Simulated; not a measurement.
Entries from a set of simulations; values are calculated unless marked as measured.

### Amorphous carbon (123 atoms) in motion

The cell holds 123 atoms: 123 C. Its edges and angles: a = 11.085 Å, b = 11.085 Å, c = 11.085 Å, α = 90.0°, β = 90.0°, γ = 90.0°. 123 atoms (123 C) placed at random at 1.8 g/cm^3, melted at 6000 K for 10 ps at fixed volume with the LCBOP (Los and Fasolino, Phys. Rev. B 68, 024107 (2003)). Quenched from 5000 K to 300 K at 500 K/ps and fixed volume, held 5 ps, then minimised at fixed cell.

- method: Kohn-Sham DFT, RPBE, PAW (set soft_2), plane waves
- program: unnamed code
- settings of one run: cutoff 420 eV, 1×1×1 k-mesh, Fermi-Dirac occupations, smearing width 0.05 eV
- cost: 2 runs, 34 min in all on 4 threads of Arm Neoverse V2, shared host (the runs of this entry)
- notes: One k-point samples the zone, so gaps and level spacings can miss the band edges. The program’s warnings: xc potential rough in thin density. The run spans 0.13 ps, too short for its means to be equilibrium values. The pressure of -8.3 GPa is that of one thermal frame at a volume set beforehand, without the kinetic term. Only the Γ point is sampled, in a cell whose shortest periodic width is 11 Å, which is coarse for a cell with partly filled levels.
- mean temperature, second half: 563.5 K
- temperature swing, second half: 33.87 K
- slope of the conserved energy against time, by least squares: -1.308 meV/atom/ps
- free energy per atom: -251.4016 eV/atom
- pressure: -8.253 GPa
- r.m.s. force component: 1.185 eV/Å
- wall time of the 2 DFT runs: 34 min

Over the second half of 131 fs the temperature averages 564 K with swings of 34 K r.m.s. The conserved energy stays within 0.37 meV/atom, peak to peak. The mean temperature of 564 K lies well off the 300 K of the input, so the thermostat hasn't yet brought the run to equilibrium.

[Hosts, paths, dates, database ids (printed as entryN), source tags and the programs' standing remarks are cut or masked in the printed files.]
